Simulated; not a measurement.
Entries from a set of simulations; values are calculated unless marked as measured.

```
! title: From HSE06 to G0W0: SnS2 (P6_3mc)
! method: G0W0 on HSE06, plane waves, PAW; PAW set soft_1 (and 1 further level or step)
! program: unnamed code
! settings of one run: cutoff 420 eV, 6×6×2 k-mesh, PAW set soft 1, empty bands 497, screening cutoff 132 eV, screening contour deformation, QP bands (v2, c2)
! cost: 2 runs, 90 s in all on 1 × NVIDIA H100 80GB HBM3 (shared by 3 runs) with 4 threads of AMD EPYC 7R13 (Zen 3), shared host (the runs of this entry)
! notes: In doubt: masses and optical values from hybrid runs of this build are listed as unsure (in some of the runs), which bears on the screening that GW takes from such a start. The cell and positions are those that the Materials Project relaxed with its own functionals (PBE, PBE+U or r2SCAN), kept fixed. This is not the form that SnS2 usually takes at ambient conditions. Limits: no spin-orbit coupling.
! HSE06 gap over mesh and listed points: 2.244 eV, from k = (0.000, 0.167, 0.000) to k = (0.500, 0.000, 0.000)
! G0W0@HSE06 gap over 13 of 14 irreducible mesh points: 2.658 eV, from k = (0.000, 0.167, 0.000) to k = (0.000, -0.500, 0.000)
! GW settings: 6×6×2 mesh, 497 empty bands, screening to 132 eV, PAW set soft_1 files
! known limits: finite bands, screening cutoff and k mesh; no spin-orbit coupling in G0W0
CELL_PARAMETERS angstrom
3.67585 0.00000 0.00000
-1.83792 3.18338 0.00000
0.00000 0.00000 12.33895
ATOMIC_POSITIONS crystal
Sn 0.33333 0.66667 0.62501
Sn 0.66667 0.33333 0.12501
S 0.66667 0.33333 0.74340
S 0.33333 0.66667 0.24340
S 0.00000 0.00000 0.00659
S 0.00000 0.00000 0.50659
```

[Paths, hosts, dates, memory and timing lines, banners, echoed tables and standing remarks are left out of the program output.]

[Logs are printed without paths, hosts, clocks, repeated set-up lines and the standing remarks that a program may print on its own settings, such as how far it seeks lower states.]

[Runs of the session that timed out or met a known fault of the program may be left out.]

[Cells called generated may have been cut or substituted from an entry of the Crystallography Open Database or the Materials Project.]

[Hosts, paths, dates, database ids (printed as entryN), source tags and the programs' standing remarks are cut or masked in the printed files.]
